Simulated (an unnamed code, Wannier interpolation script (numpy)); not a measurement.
**Strain and the Hall conductivities of InPd**

Aim: follow the Hall conductivities of InPd as the cell is strained.

Method: PBE, plane waves, spinors with spin–orbit coupling; Wannier interpolation on the unnamed code's states.

Most raw output is cut from this account.

### Step 1. The structure

Symmetry: Pm-3m, No. 221, cubic system. Conventional cell: a = 3.272 Å, b = 3.272 Å, c = 3.272 Å, α = 90.00°, β = 90.00°, γ = 90.00°. In has 8 Pd at 2.83 Å nearest. Nearest to Pd lie 8 In at 2.83 Å. Farther neighbours are not listed.

The cell is taken from the Materials Project. The cell comes from a database of computed structures and need not be a phase that has been made.

### Step 2. Self-consistent run, the unnamed code

Without spin–orbit coupling the spin Hall conductivity of a non-magnetic crystal vanishes, so the run uses two-component states. It also sets the energy scale for the windows of the Wannier step. A path through the zone is solved too, as a test for the model.

input.yaml reads:

```yaml
crystal:
  lattice:
    - [3.27188478, 0.0, 0.0]
    - [0.0, 3.27188478, 0.0]
    - [0.0, 0.0, 3.27188478]
  atoms:
    - { symbol: In, position: [0.0, 0.0, 0.0] }
    - { symbol: Pd, position: [0.5, 0.5, 0.5] }
kpoints:
  mp_grid: { grid: [7, 7, 7] }
  band_path:
    path:
      - [0.0, 0.0, 0.0]
      - [0.0, 0.5, 0.0]
      - [0.5, 0.5, 0.0]
      - [0.0, 0.0, 0.0]
      - [0.5, 0.5, 0.5]
      - [0.0, 0.5, 0.0]
    npoints: 15
scf:
  occupations: { method: fermi_dirac, width: 0.05 }
  n_extra_bands: 15
  max_iter: 120
hamiltonian:
  xc: pbe
magnetization:
  noncollinear: true
  spin_orbit: true
output:
  write_bands: true
  eigenvalues: true
checkpoint:
  write: ck
```

Launch:

```bash
$ dft run input.yaml --threads 2 --pin off --max-ram 5120MiB --backend cpu --events-out ev --progress --plain --runs-dir out
```

Run time: 11 s. Hardware: 2 threads of Arm Neoverse V1, shared host; peak memory 0.43 GiB.

This step gave:

```
Fermi energy : 16.97 eV
```

The run, held to time reversal, converged; its Fermi energy lies at 16.97 eV on this program's zero.

### Step 3. Overlaps and projections

The dense sums are done on a tight-binding model made from this coarse mesh. The frozen window covers the Fermi energy, where the model has to be best; the outer window reaches high to give the trial orbitals states to project on.

Trial orbitals: In 5s, In 5p, Pd 5s, Pd 5p and Pd 4d (26 spinor functions). The windows are counted from the Fermi energy of the run before: outer to 36.9 eV above it, frozen to 3.0 eV.

input.yaml, the sections that differ from step 2:

```yaml
kpoints:
  mp_grid: { grid: [7, 7, 7] }
checkpoint:
  read: ck
output:
  wannier:
    kmesh: [4, 4, 4]
    projections:
      - { species: In, l: s, shell: 5 }
      - { species: In, l: p, shell: 5 }
      - { species: Pd, l: s, shell: 5 }
      - { species: Pd, l: p, shell: 5 }
      - { species: Pd, l: d, shell: 4 }
    seedname: w
    disentanglement: { window: [6.55, 53.86], frozen_window: [6.55, 19.97] }
# crystal, scf, hamiltonian, magnetization: as in step 2
```

Wall time 19 s (2 threads); peak memory 0.57 GiB; 35 s of CPU time.

The run warns that some states missed the solver's threshold; the test on the path below shows whether that reached the model.

The run wrote the overlaps, projections and energies for the next step.

### Step 4. Sums over the zone

The spin Berry curvature peaks sharply where spin–orbit coupling splits states near the Fermi energy, so the sum is repeated on finer meshes, and a temperature smooths the occupation step.

A script picks the subspace from the projections, lowers the spread by a short descent, and takes spin and orbital operators from the orthonormalised projections. Pairs of states closer than 0.02 eV are damped in the spin and orbital sums (the key broadening serves the optics alone). Meshes are rounded to multiples of the Wannier mesh, and the results are averaged over the point group, which imposes its zeros and equalities. The tops of the windows are set anew from the energies on the Wannier mesh. The key l_leaves_out drops the listed p shells from the orbital operator. 

berry.in reads:

```
seed = w
model = projections
fermi_energy = 16.96927
temperature = 300
threads = 2
electrons = 13
meshes = 24 24 24  52 52 52  76 76 76
reduce_mesh = true
outer_window = 6.55 53.42
frozen_window = 6.55 19.97
subspace_iterations = 15
spread_steps = 150
start = atomic
l_leaves_out = 4  # p shells of the metals
broadening = 0.2
bands_file = bands.tsv
path = 0 0 0  0 0.5 0  0.5 0.5 0  0 0 0  0.5 0.5 0.5  0 0.5 0
check_window = 1.5
```

Launch:

```bash
$ python berry.py berry.in
```

Wall time 27 s (2 threads); peak memory 0.28 GiB; 50 s of CPU time.

The model misses the run's bands near the Fermi energy by more than 50 meV r.m.s. or 400 meV, so its sums are not taken as properties.

Read from the output:

* least singular value of the projections: 0.06805
* miss along the path near the Fermi energy, r.m.s.: 0.05297 eV
* miss along the path near the Fermi energy, largest: 0.2050 eV

### Step 5. The state with spin–orbit coupling, the unnamed code

The cell is changed (volume strain -0.030, counted from the unstrained cell), and the chain is run anew.

The cell differs from the one that the last finished run ended in (a 3.272 → 3.239 Å, b 3.272 → 3.239 Å, c 3.272 → 3.239 Å).

input.yaml, the sections that differ from step 3:

```yaml
crystal:
  lattice:
    - [3.23883318, 0.0, 0.0]
    - [0.0, 3.23883318, 0.0]
    - [0.0, 0.0, 3.23883318]
  atoms:
    - { symbol: In, position: [0.0, 0.0, 0.0] }
    - { symbol: Pd, position: [0.5, 0.5, 0.5] }
kpoints:
  mp_grid: { grid: [7, 7, 7] }
  band_path:
    path:
      - [0.0, 0.0, 0.0]
      - [0.0, 0.5, 0.0]
      - [0.5, 0.5, 0.0]
      - [0.0, 0.0, 0.0]
      - [0.5, 0.5, 0.5]
      - [0.0, 0.5, 0.0]
    npoints: 15
output:
  write_bands: true
  eigenvalues: true
checkpoint:
  write: ck
# scf, hamiltonian, magnetization: as in step 3
```

Launch:

```bash
$ dft run input.yaml --threads 2 --pin off --max-ram 5120MiB --backend cpu --events-out ev --progress --plain --runs-dir out
```

Run time: 11 s. Hardware: 2 threads; peak memory 0.43 GiB.

Numbers from this step:

```yaml
fermi_energy: 17.68 eV
```

The run, held to time reversal, converged; its Fermi energy lies at 17.68 eV on this program's zero.

### Step 6. Overlaps and projections

The Wannier step is made anew for this run.

Trial orbitals: In 5s, In 5p, Pd 5s, Pd 5p and Pd 4d (26 spinor functions). The windows are counted from the Fermi energy of the run before: outer to 37.6 eV above it, frozen to 3.0 eV.

input.yaml, the sections that differ from step 5:

```yaml
kpoints:
  mp_grid: { grid: [7, 7, 7] }
checkpoint:
  read: ck
output:
  wannier:
    kmesh: [4, 4, 4]
    projections:
      - { species: In, l: s, shell: 5 }
      - { species: In, l: p, shell: 5 }
      - { species: Pd, l: s, shell: 5 }
      - { species: Pd, l: p, shell: 5 }
      - { species: Pd, l: d, shell: 4 }
    seedname: w
    disentanglement: { window: [6.96, 55.33], frozen_window: [6.96, 20.68] }
# crystal, scf, hamiltonian, magnetization: as in step 5
```

Run time: 18 s. Hardware: 2 threads; peak memory 0.57 GiB; 34 s of CPU time.

The run warns that some states missed the solver's threshold; the test on the path below shows whether that reached the model.

The run wrote the overlaps, projections and energies for the next step.

### Step 7. Interpolation on dense meshes

The script again builds its own model from the overlaps and sums it.

berry.in reads:

```
seed = w
model = projections
fermi_energy = 17.68312
temperature = 300
threads = 2
electrons = 13
meshes = 24 24 24  52 52 52  76 76 76
reduce_mesh = true
outer_window = 6.96 54.97
frozen_window = 6.96 20.68
subspace_iterations = 15
spread_steps = 150
start = atomic
l_leaves_out = 4  # p shells of the metals
broadening = 0.1
bands_file = bands.tsv
path = 0 0 0  0 0.5 0  0.5 0.5 0  0 0 0  0.5 0.5 0.5  0 0.5 0
check_window = 1.5
```

Launch:

```bash
$ python berry.py berry.in
```

It took 27 s on 2 threads; peak memory 0.28 GiB; 50 s of CPU time.

The model misses the run's bands near the Fermi energy by more than 50 meV r.m.s. or 400 meV, so its sums are not taken as properties.

Read from the output:

- least singular value of the projections: 0.06510
- miss along the path near the Fermi energy, r.m.s.: 0.05554 eV
- miss along the path near the Fermi energy, largest: 0.2087 eV

### Step 8. The state with spin–orbit coupling, the unnamed code

The cell is changed (volume strain -0.060, counted from the unstrained cell), and the chain is run anew.

The cell differs from the one that the last finished run ended in (a 3.239 → 3.205 Å, b 3.239 → 3.205 Å, c 3.239 → 3.205 Å).

input.yaml, the sections that differ from step 6:

```yaml
crystal:
  lattice:
    - [3.20509288, 0.0, 0.0]
    - [0.0, 3.20509288, 0.0]
    - [0.0, 0.0, 3.20509288]
  atoms:
    - { symbol: In, position: [0.0, 0.0, 0.0] }
    - { symbol: Pd, position: [0.5, 0.5, 0.5] }
kpoints:
  mp_grid: { grid: [7, 7, 7] }
  band_path:
    path:
      - [0.0, 0.0, 0.0]
      - [0.0, 0.5, 0.0]
      - [0.5, 0.5, 0.0]
      - [0.0, 0.0, 0.0]
      - [0.5, 0.5, 0.5]
      - [0.0, 0.5, 0.0]
    npoints: 15
output:
  write_bands: true
  eigenvalues: true
checkpoint:
  write: ck
# scf, hamiltonian, magnetization: as in step 6
```

Launch:

```bash
$ dft run input.yaml --threads 2 --pin off --max-ram 5120MiB --backend cpu --events-out ev --progress --plain --runs-dir out
```

Elapsed: 11 s, on 2 threads; peak memory 0.43 GiB; 21 s of CPU time.

This step gave:

| Item | Value |
| --- | --- |
| Fermi energy | 18.43 eV |

The run, held to time reversal, converged; its Fermi energy lies at 18.43 eV on this program's zero.

### Step 9. Overlaps and projections

Trial orbitals: In 5s, In 5p, Pd 5s, Pd 5p and Pd 4d (26 spinor functions). The windows are counted from the Fermi energy of the run before: outer to 38.4 eV above it, frozen to 3.0 eV.

input.yaml, the sections that differ from step 8:

```yaml
kpoints:
  mp_grid: { grid: [7, 7, 7] }
checkpoint:
  read: ck
output:
  wannier:
    kmesh: [4, 4, 4]
    projections:
      - { species: In, l: s, shell: 5 }
      - { species: In, l: p, shell: 5 }
      - { species: Pd, l: s, shell: 5 }
      - { species: Pd, l: p, shell: 5 }
      - { species: Pd, l: d, shell: 4 }
    seedname: w
    disentanglement: { window: [7.4, 56.88], frozen_window: [7.4, 21.43] }
# crystal, scf, hamiltonian, magnetization: as in step 8
```

It took 18 s on 2 threads; peak memory 0.56 GiB.

The run warns that some states missed the solver's threshold; the test on the path below shows whether that reached the model.

The run wrote the overlaps, projections and energies for the next step.

### Step 10. Interpolation on dense meshes

berry.in reads:

```
seed = w
model = projections
fermi_energy = 18.43080
temperature = 300
threads = 2
electrons = 13
meshes = 24 24 24  52 52 52  80 80 80
reduce_mesh = true
outer_window = 7.4 56.63
frozen_window = 7.4 21.43
subspace_iterations = 15
spread_steps = 150
start = atomic
broadening = 0.2
bands_file = bands.tsv
path = 0 0 0  0 0.5 0  0.5 0.5 0  0 0 0  0.5 0.5 0.5  0 0.5 0
check_window = 1.5
```

Launch:

```bash
$ python berry.py berry.in
```

The job ended after 30 s (2 threads; peak memory 0.28 GiB).

The model misses the run's bands near the Fermi energy by more than 50 meV r.m.s. or 400 meV, so its sums are not taken as properties.

Numbers from this step:

| Quantity | Value |
| --- | --- |
| least singular value of the projections | 0.06200 |
| miss along the path near the Fermi energy, r.m.s. | 0.05608 eV |
| miss along the path near the Fermi energy, largest | 0.2122 eV |

### Step 11. Results

```yaml
comparison: none obtained
```

What this shows: Fewer than two runs gave values that stand (unstrained: the model missed its limits, volume strain -0.030: the model missed its limits and volume strain -0.060: the model missed its limits), so the series gives no comparison.

[Logs and program files are shortened in this print: banners, set-up blocks, solver, clock and traceback lines can be left out without a mark of their own.]

[Logs are printed without paths, hosts, clocks, repeated set-up lines and the standing remarks that a program may print on its own settings, such as how far it seeks lower states.]

[Hosts, paths, dates, database ids (printed as entryN), source tags and the programs' standing remarks are cut or masked in the printed files.]

[Where a cell is said to come from a database of computed structures, the database is the Materials Project.]

[Lattice constants of own cells that a recipe calls measured were typed without a cited source.]
